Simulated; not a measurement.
# Charge state −1 of H_i (bond centre, by O) in Al2O3 (R-3c), part 2 of 2

One charge state (−1) of a hydrogen interstitial in Al2O3 (R-3c), run in a cell of 80 host atoms with 1 H put in.

Plane-wave PAW DFT, PBEsol; relaxation and single points of a defect supercell at fixed charge in a uniform background.

So far: The structure; Relaxation, PBEsol.

## Step 3: Levels and charges at this geometry

Level of this step: plane-wave PAW DFT, PBEsol; single point of a charged defect supercell on the structure relaxed with PBEsol.

The relaxed structure is kept and the sampling changed to a 2×2×2 shifted mesh. This run also reports how far each state near the gap is spread.

The sampling is now a 2×2×2 shifted mesh.

The input, qm1.point/input.yaml:

```yaml
crystal:
  checkpoint: "../qm1.relax.run"
  host: checkpoint
total_charge: -1
basis:
  ecutwfc: 420
  xc_grid: 2
hamiltonian:
  xc: pbesol
kpoints:
  mp_grid: { grid: [2, 2, 2], shift: [0.5, 0.5, 0.5] }
scf:
  occupations: { method: fermi_dirac, width: 0.01 }
  max_iter: 80
output:
  forces: true
  eigenvalues: true
  charged_corrections:
    epsilon: [3.3, 3.3, 3.26]
    static_epsilon: [9.72, 9.72, 11.81]
    defect_position: [0.525524, 0.35206, 0.448988]
  eigenstates: { localisation: true }
  populations: true
  band_densities: [{ bands: [v1, v1] }, { bands: [c1, c1] }]
  write_density: true
  write_potential: true
  volumetric_format: npy
checkpoint:
  read: "../qm1.relax.run"
  write: "../qm1.point.run"
  compress: false
  write_wavefunctions: false
  write_every: 100000
```

Run with:

```console
$ dft run input.yaml --threads 8 --pin off --max-ram 22609MiB --backend cpu --events-out ev --progress --plain --runs-dir out
```

Numbers of over 12 decimals in the logs are rounded to 6 here.

The log of the run:

```text
[...]
crystal.checkpoint: the structure is that of <dir>, a `relax` run, at its step 14: its result, under pbesol at a charge of -1 e; 81 atoms read, 0 with a starting moment; crystal.structure_sha256 for this input is
[...]
Crystal: 81 atoms, lattice volume = 684.980 Å³
Basis set: ecut = 420 eV, 13367 PW (Γ), exchange–correlation on 144×144×144 points (8 copies of the dense FFT grid, shifted against one another)
Bands: 274, of which v1, the nominal top of the filled ones, is band 193 counted from 1 (192 counted from 0)
Symmetry: 1 space group operations
[...]
k-points: 4 of 8 (time reversal used)
[...]
SCF iter   6: F=-43831.832051 eV  HF=-43831.832051 eV  |F-HF|=5.18e-9  |Δ(HF+E_count)|=   2.00e-7  Δρ=1.66e-6  dr2=1.32e-8  ethr=2.59e-11  ⟨swp⟩=10.5  Hψ=7618  notcnv=0
SCF 1 converged in 6 iterations: F = -43831.832051 eV  dr2 = 1.32e-8
[...]
SCF converged after 6 iterations
Free energy (F): -43831.832051 eV
[...]
Internal energy: -43831.832051 eV  (E = F + TS)
E sigma→0 (E₀):  -43831.832051 eV
Fermi energy:    12.247641 eV
[...]
--- Forces (eV/Å), atoms counted from 1 ---
  atom   1  Al     0.00096562    -0.00069893     0.01069551
  atom   2  Al     0.00361547    -0.00078233     0.07179256
  [... 15 atoms left out ...]
  atom  18  O     -0.00743870     0.01046093    -0.00091592
  [... 1 atom left out ...]
  atom  20  O     -0.02408339    -0.01285757    -0.02472023
  [... 5 atoms left out ...]
  atom  26  O      0.00474903     0.02824304    -0.02717010
  [... 14 atoms left out ...]
  atom  41  Al    -0.01189514    -0.01013616     0.00143283
  [... 5 atoms left out ...]
  atom  47  O     -0.00598499    -0.01063348    -0.00078340
  [... 1 atom left out ...]
  atom  49  O      0.01921478    -0.01599663    -0.02668904
  [... 3 atoms left out ...]
  atom  53  Al    -0.00670269     0.01198495     0.02533667
  atom  54  Al    -0.00904416     0.01091396    -0.00448419
  [... 26 atoms left out ...]
  atom  81  H     -0.00028188    -0.00068198    -0.00027905
  max |Σ_I F_I| component: 8.23e-6 eV/Å
[...]
F Makov-Payne    = n/a  (the rows are of the electrons' constant alone; dft place-levels tells what screens the charge)
[...]
--- Band table (eV) ---
[...]
[... further k-points left out ...]
--- Löwdin populations: 81 sites ---
  site symbol       q [e]
     0     Al      1.7534
     1     Al      1.8007
  [... 15 atoms left out ...]
    17      O      6.7843
  [... 1 atom left out ...]
    19      O      6.7861
  [... 5 atoms left out ...]
    25      O      6.7861
  [... 14 atoms left out ...]
    40     Al      1.7399
  [... 5 atoms left out ...]
    46      O      6.7842
  [... 1 atom left out ...]
    48      O      6.7861
  [... 3 atoms left out ...]
    52     Al      1.7449
    53     Al      1.7399
  [... 26 atoms left out ...]
    80      H      1.3146
  spilling = 0.008195 (of n_electrons = 386.000000)
--- Band densities, each state counted as filled ---
  window                                       electrons  max residual (eV)  cut levels
  bands: [v1, v1]                               2.000000             3.4e-9           0
  bands: [c1, c1]                               2.000000             6.6e-5           0
```

Run time: 36 s. Hardware: 8 threads of Arm Neoverse V2, shared host; peak memory 3.7 GiB; 4.6 min of CPU time.

Under PBEsol at a 2×2×2 shifted mesh the largest force component on this structure is 0.07 eV/Å.

States next to the filling edge at the first k-point, on the run's own zero (eigenstates.tsv). The participation number counts the atoms that a state is spread over, of 81; bands count from 0.

| spin | band | energy (eV) | occupation | participation | largest share on | share |
| --- | --- | --- | --- | --- | --- | --- |
| both | 187 | 7.370 | 2.00 | 43.6 | O60 | 0.05 |
| both | 188 | 7.370 | 2.00 | 44.2 | O47 | 0.05 |
| both | 189 | 7.373 | 2.00 | 31.2 | O36 | 0.06 |
| both | 190 | 7.543 | 2.00 | 47.9 | O25 | 0.04 |
| both | 191 | 7.543 | 2.00 | 47.8 | O69 | 0.04 |
| both | 192 | 10.408 | 2.00 | 4.0 | H81 | 0.47 |
| both | 193 | 14.010 | 0.00 | 79.4 | O6 | 0.01 |
| both | 194 | 15.398 | 0.00 | 75.4 | Al2 | 0.03 |
| both | 195 | 16.183 | 0.00 | 37.4 | Al2 | 0.08 |
| both | 196 | 16.474 | 0.00 | 49.9 | O20 | 0.04 |
| both | 197 | 16.475 | 0.00 | 49.9 | O49 | 0.05 |

Under PBEsol at the first k-point of a 2×2×2 shifted mesh, the highest filled state is spread over 4 of 81 atoms, and the lowest empty one, 3.60 eV above it, is spread over 79 of 81 atoms.

Löwdin populations of the atoms near the centre, and their excess over far atoms of the same element, which can also hold differences between inequivalent host sites (the log counts sites from 0):

| atom | distance from the centre (Å) | electrons | excess |
| --- | --- | --- | --- |
| Al2 | 0.84 | 1.801 | 0.057 |
| O49 | 1.04 | 6.786 | 0.002 |
| H81 | 1.70 | 1.315 | - |
| O18 | 2.12 | 6.784 | 0.001 |
| O47 | 2.18 | 6.784 | 0.001 |
| Al53 | 2.26 | 1.745 | 0.001 |
| O20 | 2.35 | 6.786 | 0.002 |
| O26 | 2.36 | 6.786 | 0.002 |

Smooth density of the highest filled band in the bc plane at fractional x = 0.526, through the centre, with atoms of O and Al and H within 0.45 Å of it.

Ten steps, logarithmic in the rise over the least value, from '0' (0.00 × 1e-1 Å⁻³) to '9' (8.47 × 1e-1 Å⁻³), each cell a mean:
```
00000000000000000000000000000
00000000000000000000000000000
00000001111000000000000000000
00000001332100000000000000000
00000001355200000000000000000
00000000146300000000000000000
00000000026741000000000000000
00000000014652000000000000000
00000000000111000000000000000
00000000002345420000000000000
00000000002567764100000000000
00000000111479986300000000000
00000000010268997520000000000
00000000000036776520000000000
00000000000002444320000000000
00000000000000011100000000000
00000000000000013320000000000
00000000000000003441000000000
00000000000000000011000000000
00000000000000000122100000000
00000000000000000112100000000
00000000000000000001100000000
00000000000000000000000000000
00000000000000000000000000000
```
Columns run along b (10.3 Å), rows up along c (10.3 Å). Atoms in or near the plane, at fractional coordinates: O at (0.12, 0.28), O at (0.12, 0.78), O at (0.64, 0.26), O at (0.62, 0.78), Al at (0.07, 0.07), O at (0.37, 0.22), Al at (0.07, 0.57), O at (0.36, 0.74), Al at (0.57, 0.07), O at (0.87, 0.22), Al at (0.56, 0.56), O at (0.87, 0.72), H at (0.50, 0.50).

Smooth density of the lowest empty band in the bc plane at fractional x = 0.526, through the centre, with atoms of O and Al and H within 0.45 Å of it.

Values in units of 1e-2 Å⁻³, 13 rows by 16 columns, each cell a mean:
```
0.4 0.3 0.3 0.2 0.2 0.1 0.3 0.5 0.4 0.4 0.3 0.3 0.2 0.1 0.2 0.4
0.2 0.1 0.2 0.1 0.1 0.1 0.2 0.4 0.2 0.2 0.3 0.3 0.2 0.3 0.4 0.4
0.1 0.7 0.2 0.2 0.2 1.1 0.3 0.2 0.1 0.6 0.2 0.3 0.1 0.5 0.3 0.4
0.2 0.4 0.4 0.2 0.2 1.1 0.9 0.1 0.3 0.4 0.4 0.2 0.2 1.5 2.4 0.2
0.3 0.3 0.2 0.1 0.2 0.1 0.1 0.1 0.3 0.4 0.2 0.1 0.2 0.2 0.5 0.2
0.5 0.3 0.2 0.2 0.1 0.1 0.1 0.3 0.2 0.1 0.4 0.2 0.1 0.1 0.2 0.3
0.5 0.5 0.3 0.2 0.2 0.1 0.1 0.8 0.9 0.1 0.2 0.3 0.1 0.1 0.2 0.5
0.3 0.3 0.3 0.2 0.3 0.3 0.2 0.2 0.3 0.1 0.1 0.3 0.2 0.2 0.3 0.4
0.1 0.2 0.2 0.3 0.1 0.2 0.4 0.3 0.1 0.0 0.1 0.3 0.1 0.1 0.3 0.3
0.2 0.9 0.5 0.2 0.1 1.4 1.0 0.2 0.1 0.4 0.4 0.2 0.1 1.2 1.1 0.2
0.3 0.2 0.2 0.1 0.2 0.5 1.8 0.3 0.2 0.2 0.3 0.1 0.2 0.5 2.1 0.3
0.4 0.3 0.3 0.2 0.1 0.2 0.1 0.2 0.3 0.2 0.1 0.1 0.1 0.1 0.1 0.2
0.6 0.4 0.3 0.3 0.1 0.1 0.3 0.4 0.6 0.4 0.3 0.2 0.1 0.1 0.2 0.4
```
Columns run along b (10.3 Å), rows up along c (10.3 Å). Atoms in or near the plane, at fractional coordinates: O at (0.12, 0.28), O at (0.12, 0.78), O at (0.64, 0.26), O at (0.62, 0.78), Al at (0.07, 0.07), O at (0.37, 0.22), Al at (0.07, 0.57), O at (0.36, 0.74), Al at (0.57, 0.07), O at (0.87, 0.22), Al at (0.56, 0.56), O at (0.87, 0.72), H at (0.50, 0.50).

Valence density in the bc plane at fractional x = 0.526, through the centre, with atoms of O and Al and H within 0.45 Å of it. It is the smooth field of the valence electrons, not physical close to the nuclei.

Values in e/Å³, 13 rows by 16 columns, each cell a mean:
```
0.1 0.1 0.2 0.2 0.3 0.6 0.3 0.1 0.1 0.1 0.2 0.2 0.3 0.6 0.4 0.1
0.3 0.2 0.1 0.1 0.2 0.3 0.2 0.2 0.3 0.2 0.1 0.1 0.2 0.2 0.2 0.2
0.8 2.2 1.0 0.2 1.0 3.0 1.2 0.2 0.8 2.0 0.9 0.2 0.6 1.7 0.8 0.2
0.4 1.7 1.9 0.4 0.5 3.8 4.5 0.8 0.3 1.6 1.9 0.4 0.5 3.9 5.0 0.9
0.2 0.2 0.4 0.3 0.1 0.3 0.9 0.6 0.2 0.2 0.4 0.3 0.2 0.5 1.7 1.0
0.1 0.1 0.2 0.2 0.3 0.2 0.2 0.4 0.3 0.1 0.1 0.2 0.4 0.3 0.1 0.1
0.1 0.1 0.2 0.2 0.4 0.5 0.3 0.8 0.9 0.3 0.2 0.2 0.5 0.8 0.3 0.1
0.1 0.1 0.1 0.1 0.2 0.3 0.2 0.3 0.4 0.2 0.1 0.1 0.2 0.3 0.3 0.1
0.6 0.9 0.3 0.1 0.3 0.5 0.3 0.2 0.4 0.5 0.2 0.1 0.3 0.5 0.3 0.2
0.6 2.7 2.0 0.4 0.7 3.7 3.1 0.4 0.5 2.2 1.9 0.4 0.7 3.7 3.0 0.4
0.3 0.6 1.0 0.4 0.2 1.6 4.0 1.4 0.3 0.7 1.5 0.6 0.3 1.7 4.2 1.4
0.2 0.1 0.2 0.2 0.2 0.2 0.3 0.4 0.2 0.1 0.2 0.3 0.2 0.2 0.3 0.4
0.1 0.1 0.2 0.3 0.6 0.6 0.2 0.1 0.1 0.1 0.2 0.3 0.5 0.5 0.1 0.1
```
Columns run along b (10.3 Å), rows up along c (10.3 Å). Atoms in or near the plane, at fractional coordinates: O at (0.12, 0.28), O at (0.12, 0.78), O at (0.64, 0.26), O at (0.62, 0.78), Al at (0.07, 0.07), O at (0.37, 0.22), Al at (0.07, 0.57), O at (0.36, 0.74), Al at (0.57, 0.07), O at (0.87, 0.22), Al at (0.56, 0.56), O at (0.87, 0.72), H at (0.50, 0.50).

## Step 4: A run that was set up wrongly

The same state is set up once more, with less care.

The input, qm1.try0/input.yaml:

```yaml
crystal:
  lattice:
    - [4.77386743, 2.75619364, 8.67653806]
    - [-4.77386743, 2.75619364, 8.67653806]
    - [0.0, -5.51238729, 8.67653806]
  atoms:
    - { symbol: Al, position: [0.32754848, 0.32594171, 0.32716215] }
    - { symbol: Al, position: [0.43570667, 0.43410548, 0.43530388] }
[... 13 atom lines left out ...]
    - { symbol: O, position: [0.47236635, 0.122611, 0.77736082] }
[... 1 atom line left out ...]
    - { symbol: O, position: [0.37517697, 0.22136687, 0.52988234] }
[... 1 atom line left out ...]
    - { symbol: O, position: [0.26126379, 0.46719841, 0.63829753] }
[... 4 atom lines left out ...]
    - { symbol: O, position: [0.22298072, 0.52865348, 0.37479767] }
    - { symbol: O, position: [0.46878136, 0.63710753, 0.26087557] }
[... 14 atom lines left out ...]
    - { symbol: Al, position: [0.82772482, 0.32206615, 0.32176714] }
[... 5 atom lines left out ...]
    - { symbol: O, position: [0.53027826, 0.37355779, 0.22259932] }
[... 1 atom line left out ...]
    - { symbol: O, position: [0.63873474, 0.25962708, 0.46839738] }
[... 3 atom lines left out ...]
    - { symbol: Al, position: [0.57432822, 0.07069337, 0.57215227] }
    - { symbol: Al, position: [0.67780268, 0.17066741, 0.67592005] }
[... 26 atom lines left out ...]
    - { symbol: H, position: [0.50002754, 0.49836948, 0.49958808] }
  host:
    repeats: [2, 2, 2]
    atoms:
      - { symbol: Al, position: [0.64792089, 0.64792089, 0.64792089] }
      - { symbol: Al, position: [0.85207911, 0.85207911, 0.85207911] }
      # ... 8 more atoms of the perfect host
total_charge: -1
basis:
  ecutwfc: 420
  xc_grid: 2
hamiltonian:
  xc: pbesol
  hubbard: { sites: [{ species: H, l: f, u_eff: 30.0 }] }
kpoints:
  mp_grid: { grid: [1, 1, 1], shift: [0.25, 0.25, 0.25] }
scf:
  occupations: { method: fixed }
  max_iter: 50
output:
  forces: true
  eigenvalues: true
  charged_corrections:
    epsilon: [3.3, 3.3, 3.26]
    static_epsilon: [9.72, 9.72, 11.81]
    defect_position: [0.525524, 0.35206, 0.448988]
```

The log of the run:

```text
Error: inconsistent input (hamiltonian.hubbard.sites[].l, hamiltonian.hubbard.sites[].shell): the file of H doesn't list 4f, and it can't be added: PBE doesn't bind the shell 4f of the free atom, whose level lies at +1.14 eV. [...]
```

It took 0.08 s on 8 threads; peak memory 0.077 GiB.

The input was rejected at the start.

The program's message: “Error: inconsistent input (hamiltonian.hubbard.sites[].l, hamiltonian.hubbard.sites[].shell): the file of H doesn't list 4f, and it can't be added: PBE doesn't bind the shell 4f of the free atom, whos …”

The fault put into the input: a U on a shell that isn't there.

What was changed: hamiltonian.hubbard = {"sites": [{"species": "H", "l": "f", "u_eff": 30.0}]}.

From the caveats of place-levels on the PBEsol run of this state at a 2×2×2 shifted mesh, each cut to its opening words:

- charge −1: the far atoms show a dipole or second moment of the defect's charge, for which the correction takes or leaves out 0.126 eV: further moments aren't read, and [...]
- charge −1: its displacements don't fall off away from the defect: farther atoms stand 0.024 Å off the host's places

## Step 5: What came out

| Quantity | Value |
| --- | --- |
| charge | −1 |
| total moment | none, the run has no spin polarisation |
| energy gained in the first finished relaxation of this state as set up | 15.59 eV, from the start as set up |
| largest displacement from the places given at the start | 1.70 Å |
| neighbours of H81 | Al 1.67, Al 1.67, O 2.13, O 2.13, O 2.13, O 2.13, O 2.13, O 2.13 Å |
| correction by place-levels, image charge and alignment (PBEsol) | 0.13 eV |
| highest filled state at the first k-point | spread over 4 of 81 atoms |
| lowest empty state at the first k-point | 3.60 eV above it, spread over 79 of 81 atoms |

In words: At charge −1 the cell relaxes by 15.59 eV from its start (a figure that depends in part on that start) in its first finished relaxation; after the last one (PBEsol) atoms stand up to 1.70 Å from the places given at the start; at the first k-point the highest filled state is spread over 4 of 81 atoms and the lowest empty one lies 3.60 eV above it. place-levels (PBEsol) holds charge −1 at 0 μB, and puts (0/−1) at 3.76 eV (no change of the lowest state) above the valence top, with a gap of 6.03 eV. The energy fell by 15.589 eV from the randomly displaced start; against the sites as typed, H81 ends farthest off, by 1.70 Å, once the mean shift is taken out. H81 ends 1.70 Å from where it was put, so the defect's name tells the start alone. Against a neutral run at the same places, place-levels reads the difference in charge as narrow (0.95 Å where it is widest against the cell, wide from 1.36 Å); the carrier so read can be that of either run. What this leaves open: PBEsol makes the gap too small and tends to spread out bound carriers.

[Logs are printed without paths, hosts, clocks, repeated set-up lines and the standing remarks that a program may print on its own settings, such as how far it seeks lower states.]

[Hosts, paths, dates, database ids (printed as entryN), source tags and the programs' standing remarks are cut or masked in the printed files.]

[A defect's name tells the site on which it was built; relaxed atoms can leave that site.]

[For some hosts the program warned that the k-mesh of the response run may be too coarse for force constants and the static dielectric constant; such warnings are not shown here.]
